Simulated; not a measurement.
# Tc of Lu (P6_3/mmc) from its phonons

What Tc do the phonons of Lu (P6_3/mmc) give, and how does it depend on μ*? The cell shown first is a relaxed one, from steps not shown here.

Main program and level: unnamed code; DFT PBE, scalar-relativistic, plane waves, PseudoDojo norm-conserving pseudopotentials, in the first sound run; inputs show where later runs differ.

### Step 1. The cell after earlier relaxation steps

The structure is hexagonal, space group P6_3/mmc (No. 194). The conventional cell has a = 3.504 Å, b = 3.504 Å, c = 5.462 Å, α = 90.00°, β = 90.00°, γ = 120.00°. Lu has 12 Lu at 3.40 to 3.50 Å nearest.

### Step 2. Coupling and resistivity: PseudoDojo files

The run that gives the couplings also evaluates McMillan's and Allen and Dynes's formulas and, where asked, the Eliashberg equations, over a range of μ*.

Contents of input.yaml:

```yaml
crystal:
  lattice:
    - [3.5035001899, 0.0, 0.0]
    - [-1.751750095, 3.0341201667, 0.0]
    - [0.0, 0.0, 5.4619643345]
  atoms:
    - { symbol: Lu, position: [0.3333333333, 0.6666666667, 0.25] }
    - { symbol: Lu, position: [0.6666666667, 0.3333333333, 0.75] }
kpoints:
  mp_grid: { grid: [9, 9, 4] }
hamiltonian:
  xc: pbe
  pseudopotentials: { kind: nc, accuracy: standard }
scf:
  occupations: { method: methfessel_paxton, width: 0.2 }
output:
  eigenvalues: true
phonons:
  method: dfpt
  qmesh: [3, 3, 1]
  temperatures: { t_max: 1000, t_step: 50 }
  qpath:
    path:
      - [[0.0, 0.0, 0.0], [0.5, 0.0, 0.0], [0.33333333, 0.33333333, 0.0], [0.0, 0.0, 0.0], [0.0, 0.0, 0.5], [0.5, 0.0, 0.5], [0.33333333, 0.33333333, 0.5], [0.0, 0.0, 0.5]]
      - [[0.5, 0.0, 0.5], [0.5, 0.0, 0.0]]
      - [[0.33333333, 0.33333333, 0.5], [0.33333333, 0.33333333, 0.0]]
    npoints: 10
  electrical_resistivity:
    mesh: [12, 12, 8]
    temperatures: [20.0, 50.0, 80.0, 100.0, 150.0, 200.0, 273.0, 300.0, 400.0, 500.0, 600.0, 800.0]
  superconductivity: { mesh: [12, 12, 8], eliashberg_equations: false }
```

The run is started by

```console
> dft run input.yaml --threads 4 --pin off --max-ram 10240MiB --backend cpu --events-out ev --progress --plain --runs-dir out
```

Numbers of over 12 decimals in the logs are rounded to 6 here.

What it wrote:

```text
Engine: dft, x86_64-unknown-linux-gnu
Pseudopotentials: kind: nc
Pseudopotential: Lu, nc, valence charge 25, recommended cutoff 1360.569312 eV (normal), Lu.nc.paw (PseudoDojo's, or run here from an input of PseudoDojo's; its table is named by hamiltonian.pseudopotentials.accuracy)
Functional definition: PBE
  parameter kappa = 0.804
  parameter beta = 0.066725
  exchange = pbe_x(kappa = kappa, mu = beta*pi^2/3)
  correlation = pbe_c(beta = beta)
Crystal: 2 atoms, lattice volume = 58.061 Å³
Basis set: ecut = 1360.569312 eV, 6669 PW (Γ), exchange–correlation on 90×90×144 points (8 copies of the dense FFT grid, shifted against one another)
Bands: 30, of which v1, the nominal top of the filled ones, is band 25 counted from 1 (24 counted from 0)
Symmetry: 24 space group operations
k-points: 36 of 324
Non-local potential: Lu, projectors of the file, l = 0: 2, l = 1: 2, l = 2: 2, l = 3: 2
Initial density: superposition of atomic densities (chi_scale 0.1, normalization cell)
Initial wavefunctions: pseudopotential atomic-orbital guess
Functional: x = pbe(κ = 0.804, μ = 0.219515), c = pbe(β = 0.066725)
SCF iter   1: F=—  HF=-13414.663406 eV  |F-HF|=—  |Δ(HF+E_count)|=         —  Δρ=2.47e-2  dr2=4.20e-1  ethr=3.10e-3  ⟨swp⟩=4.8  Hψ=3559  notcnv=0
preconditioner: auto → Kerker (q_TF=auto, 2.661 Å⁻¹)  [metal: Δε(μ)=0.033 eV  Ē_g=11.608 eV  σ=0.200 eV  W_gap=0.14  n_scr=22 (ndim 8)  ℏωp=33.1 eV  f_vac=0.000  D(μ)=2.71/eV (n_scr^D=22)]
SCF iter   2: F=—  HF=-13414.582739 eV  |F-HF|=—  |Δ(HF+E_count)|=   8.07e-2  S|Δr|=    0.00e0  Δρ=1.26e-2  dr2=1.41e-1  ethr=8.39e-4  ⟨swp⟩=2.1  Hψ=2171  notcnv=0
SCF iter   3: F=—  HF=-13414.549854 eV  |F-HF|=—  |Δ(HF+E_count)|=   3.29e-2  S|Δr|=    0.00e0  Δρ=4.58e-3  dr2=1.66e-2  ethr=2.82e-4  ⟨swp⟩=2.9  Hψ=1875  notcnv=0  defer=5
SCF iter   4: F=—  HF=-13414.546624 eV  |F-HF|=—  |Δ(HF+E_count)|=   3.23e-3  S|Δr|=    0.00e0  Δρ=5.25e-4  dr2=1.24e-4  ethr=3.32e-5  ⟨swp⟩=2.2  Hψ=2132  notcnv=0  defer=6
SCF iter   5: F=—  HF=-13414.546594 eV  |F-HF|=—  |Δ(HF+E_count)|=   2.99e-5  S|Δr|=    0.00e0  Δρ=1.93e-4  dr2=9.40e-6  ethr=2.48e-7  ⟨swp⟩=2.0  Hψ=1992  notcnv=0  defer=6
SCF iter   6: F=—  HF=-13414.546616 eV  |F-HF|=—  |Δ(HF+E_count)|=   2.27e-5  S|Δr|=    0.00e0  Δρ=3.25e-5  dr2=2.65e-7  ethr=1.88e-8  ⟨swp⟩=2.0  Hψ=1969  notcnv=0  defer=6
SCF iter   7: F=—  HF=-13414.546528 eV  |F-HF|=—  |Δ(HF+E_count)|=   8.87e-5  S|Δr|=    0.00e0  Δρ=1.10e-5  dr2=2.86e-8  ethr=5.29e-10  ⟨swp⟩=2.8  Hψ=1987  notcnv=0  defer=6
SCF iter   8: F=—  HF=-13414.546528 eV  |F-HF|=—  |Δ(HF+E_count)|=   5.61e-9  S|Δr|=    0.00e0  Δρ=1.21e-6  dr2=5.23e-10  ethr=5.73e-11  ⟨swp⟩=2.1  Hψ=1944  notcnv=0  defer=6
SCF iter   9: F=—  HF=-13414.546528 eV  |F-HF|=—  |Δ(HF+E_count)|=  1.82e-12  S|Δr|=    0.00e0  Δρ=2.63e-7  dr2=3.06e-11  ethr=1.05e-12  ⟨swp⟩=2.9  Hψ=1981  notcnv=0  defer=6
SCF iter  10: F=-13414.546528 eV  HF=-13414.546528 eV  |F-HF|=3.64e-12  |Δ(HF+E_count)|=  5.46e-12  S|Δr|=    0.00e0  Δρ=6.08e-8  dr2=8.43e-13  ethr=1.00e-12  ⟨swp⟩=8.6  Hψ=6558  notcnv=0
SCF 1 converged in 10 iterations: F = -13414.546528 eV  dr2 = 8.43e-13
NSCF: frozen V_eff on 36 k-points
WARN: eigensolver did not converge in 10 slots of this pass, the one above among them; of largest residual over every band (k=24): 1 band(s) unlocked (lowest unlocked band 29, counted from 0; max residual 4.70e-2 eV among the unlocked bands, 4.70e-2 eV over every band); of lowest unlocked band (k=9): band 29
NSCF: frozen V_eff on 75 k-points
DFPT response loops at q = (0, 0, 0) (fractional): preconditioner auto → Kerker (q_TF=auto, 2.661 Å⁻¹) (partly filled bands, converged f_vac=0.000); β = 1.00, the filter's whole step (`scf.mixing.beta` (0.50) is not read by the response loops under this deck's `scf.mixing.preconditioner`; to damp them name `kerker` or `kerker_dos`, under which they read `scf.mixing.beta`, and type it under 1.00, their step now; both keys bind the ground state too); Broyden in place of MSR1
NSCF: frozen V_eff on 270 k-points
DFPT response loops at q = (0, 0.333333, 0) (fractional): mixed as the last ones told, above
NSCF: frozen V_eff on 270 k-points
DFPT response loops at q = (0.333333, 0.333333, 0) (fractional): mixed as the last ones told, above
SCF iter   1: F=—  HF=-13414.663406 eV  |F-HF|=—  |Δ(HF+E_count)|=         —  Δρ=2.47e-2  dr2=4.20e-1  ethr=3.10e-3  ⟨swp⟩=4.8  Hψ=3559  notcnv=0
SCF iter   2: F=—  HF=-13414.582739 eV  |F-HF|=—  |Δ(HF+E_count)|=   8.07e-2  S|Δr|=    0.00e0  Δρ=1.26e-2  dr2=1.41e-1  ethr=8.39e-4  ⟨swp⟩=2.1  Hψ=2171  notcnv=0
SCF iter   3: F=—  HF=-13414.549854 eV  |F-HF|=—  |Δ(HF+E_count)|=   3.29e-2  S|Δr|=    0.00e0  Δρ=4.58e-3  dr2=1.66e-2  ethr=2.82e-4  ⟨swp⟩=2.9  Hψ=1875  notcnv=0  defer=5
SCF iter   4: F=—  HF=-13414.546624 eV  |F-HF|=—  |Δ(HF+E_count)|=   3.23e-3  S|Δr|=    0.00e0  Δρ=5.25e-4  dr2=1.24e-4  ethr=3.32e-5  ⟨swp⟩=2.2  Hψ=2132  notcnv=0  defer=6
SCF iter   5: F=—  HF=-13414.546594 eV  |F-HF|=—  |Δ(HF+E_count)|=   2.99e-5  S|Δr|=    0.00e0  Δρ=1.93e-4  dr2=9.40e-6  ethr=2.48e-7  ⟨swp⟩=2.0  Hψ=1992  notcnv=0  defer=6
SCF iter   6: F=—  HF=-13414.546616 eV  |F-HF|=—  |Δ(HF+E_count)|=   2.27e-5  S|Δr|=    0.00e0  Δρ=3.25e-5  dr2=2.65e-7  ethr=1.88e-8  ⟨swp⟩=2.0  Hψ=1969  notcnv=0  defer=6
SCF iter   7: F=—  HF=-13414.546528 eV  |F-HF|=—  |Δ(HF+E_count)|=   8.87e-5  S|Δr|=    0.00e0  Δρ=1.10e-5  dr2=2.86e-8  ethr=5.29e-10  ⟨swp⟩=2.8  Hψ=1987  notcnv=0  defer=6
SCF iter   8: F=—  HF=-13414.546528 eV  |F-HF|=—  |Δ(HF+E_count)|=   5.61e-9  S|Δr|=    0.00e0  Δρ=1.21e-6  dr2=5.23e-10  ethr=5.73e-11  ⟨swp⟩=2.1  Hψ=1944  notcnv=0  defer=6
SCF iter   9: F=—  HF=-13414.546528 eV  |F-HF|=—  |Δ(HF+E_count)|=  1.82e-12  S|Δr|=    0.00e0  Δρ=2.63e-7  dr2=3.06e-11  ethr=1.05e-12  ⟨swp⟩=2.9  Hψ=1981  notcnv=0  defer=6
SCF iter  10: F=-13414.546528 eV  HF=-13414.546528 eV  |F-HF|=1.09e-11  |Δ(HF+E_count)|=  5.46e-12  S|Δr|=    0.00e0  Δρ=6.06e-8  dr2=8.48e-13  ethr=1.00e-12  ⟨swp⟩=3.1  Hψ=2839  notcnv=0
SCF 2 converged in 10 iterations: F = -13414.546528 eV  dr2 = 8.48e-13
NSCF: frozen V_eff on 95 k-points
SCF converged after 10 iterations
Stability not checked: this state was not tested for a lower state beside it, because cold or Methfessel-Paxton smearing, or corrected tetrahedra, fill the levels in a way that the test cannot read (fill_not_monotonic; see scf.lower_state_search)
Free energy (F): -13414.546528 eV
Harris-Foulkes:  -13414.546528 eV  (|F-HF|=3.64e-12)
Internal energy: -13414.551709 eV  (E = F + TS)
E sigma→0 (E₀):  -13414.547823 eV
Entropy (-TS):   0.005181 eV (2.590 meV/atom)
Fermi energy:    14.729982 eV
--- Per-component energies (eV) ---
  E_band       = 44.680481
[...]
sum rule: each row above includes the acoustic sum rule's correction from the zone centre's row sums; it moved no ω² by more than (0.42 cm⁻¹)²
  mesh force constants: q→R imaginary residual 1.80e-16; ASR residual 1.161e-4 → 0.000e0 eV/Å²; symmetrization residual 4.441e-15 eV/Å²
  interpolated dispersion: 93 rows × 6 modes
  density of states and harmonic sums: on the 21×21×11 q-mesh, interpolated from the force constants of a 3×3×1 supercell (no non-analytic term)
  largest difference from the sums on the solved wave vectors: F 7.48e-2 eV, S 1.03e-4 and C_V 2.87e-5 eV/K
  zero-point energy: 0.032448 eV/cell   skipped modes (ω ≤ 0): 3   left out of the sums: 1.03e-4 of the cell's modes: C_V's classical limit lies that fraction below 3 k_B per atom; for a crystal, a wire or a layer, F and S can be off by more, and a phonons.interpolated_qmesh denser along its periods is the remedy for the sampling
--- Electrical resistivity: potentials and phonons of a 3×3×1 supercell ---
  scattering by harmonic phonons alone, with no dipole-dipole term; scattering by other electrons, impurities, surfaces and spin disorder is left out, and so is spin–orbit coupling
  the resistivity is that of a variational response, whose dependence on the energy is improved iteratively
  at the Fermi level of each mesh (of a tensor a third of its trace):
           mesh   spin    states/(eV spin)  plasma energy (eV)         λ      λ_tr    ħω_log (meV)
        12×12×8                     1.6663              4.0786    0.4572    0.5001          10.303
          6×6×4                     1.5436              3.4423    0.4337    0.5022          10.372
  resistivity on the deck's mesh, µΩ·cm:
     T (K)       trace/3  mesh converged            xx            yy            zz    lowest order   relaxation time
     20.00     1.4812e-1              no     1.8066e-1     1.8066e-1     8.3050e-2       2.5882e-1         1.8223e-1
     50.00      3.5589e0              no      4.3334e0      4.3334e0      2.0100e0        4.1570e0          3.5258e0
     80.00      8.4404e0              no      1.0270e1      1.0270e1      4.7816e0        9.0153e0          8.0757e0
    100.00      1.1526e1              no      1.4020e1      1.4020e1      6.5381e0        1.2141e1          1.0965e1
    150.00      1.8789e1              no      2.2831e1      2.2831e1      1.0704e1        1.9642e1          1.7798e1
    200.00      2.5768e1              no      3.1274e1      3.1274e1      1.4755e1        2.6938e1          2.4384e1
    273.00      3.5845e1              no      4.3431e1      4.3431e1      2.0673e1        3.7566e1          3.3912e1
    300.00      3.9583e1              no      4.7932e1      4.7932e1      2.2884e1        4.1533e1          3.7448e1
    400.00      5.3563e1              no      6.4734e1      6.4734e1      3.1221e1        5.6477e1          5.0676e1
    500.00      6.7763e1              no      8.1739e1      8.1739e1      3.9810e1        7.1800e1          6.4092e1
    600.00      8.2126e1              no      9.8870e1      9.8870e1      4.8638e1        8.7413e1          7.7632e1
    800.00      1.1108e2              no      1.3316e2      1.3316e2      6.6911e1        1.1917e2          1.0479e2
  mean free path at 20 K (of a tensor a third of its trace): 944 nm by what each carries, 790 by the Fermi surface alone
  mean free path at 50 K (of a tensor a third of its trace): 38.9 nm by what each carries, 32.9 by the Fermi surface alone
  mean free path at 80 K (of a tensor a third of its trace): 15.5 nm by what each carries, 13.8 by the Fermi surface alone
  mean free path at 100 K (of a tensor a third of its trace): 11.2 nm by what each carries, 10.1 by the Fermi surface alone
  mean free path at 150 K (of a tensor a third of its trace): 6.81 nm by what each carries, 6.21 by the Fermi surface alone
  mean free path at 200 K (of a tensor a third of its trace): 4.95 nm by what each carries, 4.53 by the Fermi surface alone
  mean free path at 273 K (of a tensor a third of its trace): 3.56 nm by what each carries, 3.25 by the Fermi surface alone
  mean free path at 300 K (of a tensor a third of its trace): 3.22 nm by what each carries, 2.94 by the Fermi surface alone
  mean free path at 400 K (of a tensor a third of its trace): 2.39 nm by what each carries, 2.17 by the Fermi surface alone
  mean free path at 500 K (of a tensor a third of its trace): 1.90 nm by what each carries, 1.72 by the Fermi surface alone
  mean free path at 600 K (of a tensor a third of its trace): 1.58 nm by what each carries, 1.41 by the Fermi surface alone
  mean free path at 800 K (of a tensor a third of its trace): 1.19 nm by what each carries, 1.04 by the Fermi surface alone
  the resistivity times a path that all electrons share, by the Fermi surface of the deck's mesh alone (a third of the trace): 1.187e-15 Ω·m²
  not converged in the mesh (λ; λ_tr; the resistivity at 20 K by 61.59 %; the resistivity at 50 K by 54.45 %; the resistivity at 80 K by 51.22 %; the resistivity at 100 K by 49.69 %; the resistivity at 150 K by 46.86 %; the resistivity at 200 K by 44.90 %; the resistivity at 273 K by 42.72 %; the resistivity at 300 K by 42.00 %; the resistivity at 400 K by 39.44 %; the resistivity at 500 K by 36.98 %; the resistivity [...]
  vibrations of 9 cells: unjudged by the run; compare a larger repeat
  the changes of the potential over all sites missed a rigid shift's by 0.00 % (the site terms' by 0.00 %)
  between the force constants' wavevectors the phonons are obtained by Fourier interpolation alone: along a vector of fewer than three repeats the shortest translation of the supercell is 5.462 Å, and under 8.496 Å the phonon self-energy is left out by default: enlarge phonons.supercell (under dfpt, phonons.qmesh)
--- Superconductivity: potentials and phonons of a 3×3×1 supercell ---
  pairing by harmonic phonons, in the closed forms alone; spin fluctuations are left out, and so is spin–orbit coupling
           mesh         λ    ħω_log (meV)  μ* declared at (meV)
        12×12×8    0.4572          10.303               10.885
          6×6×4    0.4337          10.372               10.892
  λ by the species' shares of the modes' patterns: Lu 0.4572
  transition temperature on the deck's mesh (K), isotropic and anisotropic, restricted to the Fermi surface (FSR) and over the full bandwidth (FBW), and the last with the density of states resolved in a narrower window:
        μ*   McMillan   Allen–Dynes      iso. FSR      iso. FBW    aniso. FSR    aniso. FBW  narrow window
      0.08      1.386         1.413             -             -             -             -              -
      0.10      0.993         1.010             -             -             -             -              -
      0.12      0.672         0.683             -             -             -             -              -
      0.13      0.539         0.547             -             -             -             -              -
      0.14      0.423         0.430             -             -             -             -              -
      0.16      0.243         0.246             -             -             -             -              -
      0.20      0.052         0.053             -             -             -             -              -
  not judged without the Eliashberg equations: between neighbouring meshes, the two finest first, λ moves by 5.13 %
  vibrations of 9 cells: unjudged by the run; compare a larger repeat
  the changes of the potential over all sites missed a rigid shift's by 0.00 % (the site terms' by 0.00 %)
  between the force constants' wavevectors the phonons are obtained by Fourier interpolation alone: along a vector of fewer than three repeats the shortest translation of the supercell is 5.462 Å, and under 8.496 Å the phonon self-energy is left out by default: enlarge phonons.supercell (under dfpt, phonons.qmesh)
```

The job ended after 7 min (4 threads of Intel Xeon Platinum 8488C (Sapphire Rapids), shared host; peak memory 3.2 GiB).

Numbers from this step:

```
volume per atom                                                                : 29.03 Å³
metallic on mesh                                                               : yes
gap on the k-mesh                                                              : 0 eV
zero point energy                                                              : 0.03245 eV/cell
share of imaginary modes in the plain interpolation between solved wavevectors : 0
highest frequency, solved or plainly interpolated                              : 122.8 cm⁻¹
Debye temperature (second moment)                                              : 166 K
resistivity at 300 K                                                           : 39.58 μΩ cm, mean of the axes
coupling constant λ                                                            : 0.4572
density of states at the Fermi level                                           : 1.666 states/eV a spin and cell
log mean phonon energy ħω_log                                                  : 10.3 meV
transport coupling constant λ_tr                                               : 0.4871, 0.4871, 0.5261 (xx, yy, zz)
Drude plasma energy                                                            : 3.405, 3.405, 5.169 eV (xx, yy, zz)
resistivity times mean free path                                               : 14.73, 14.73, 6.142 × 10⁻¹⁶ Ω m² (xx, yy, zz)
second-moment phonon energy ħω₂                                                : 10.88 meV
coupling λ by branch                                                           : 0.0795, 0.0897, 0.0692, 0.0797, 0.0758, 0.0632 (branches by rank of frequency)
```

Transition temperatures:

| μ* | McMillan Tc (K) | Allen–Dynes Tc (K) |
| --- | --- | --- |
| 0.08 | 1.39 | 1.41 |
| 0.1 | 0.993 | 1.01 |
| 0.12 | 0.672 | 0.683 |
| 0.13 | 0.539 | 0.547 |
| 0.14 | 0.423 | 0.43 |
| 0.16 | 0.243 | 0.246 |
| 0.2 | 0.052 | 0.0526 |

[end of part 1 of 2]

[Logs are printed without paths, hosts, clocks, repeated set-up lines and the standing remarks that a program may print on its own settings, such as how far it seeks lower states.]

[Hosts, paths, dates, database ids (printed as entryN), source tags and the programs' standing remarks are cut or masked in the printed files.]
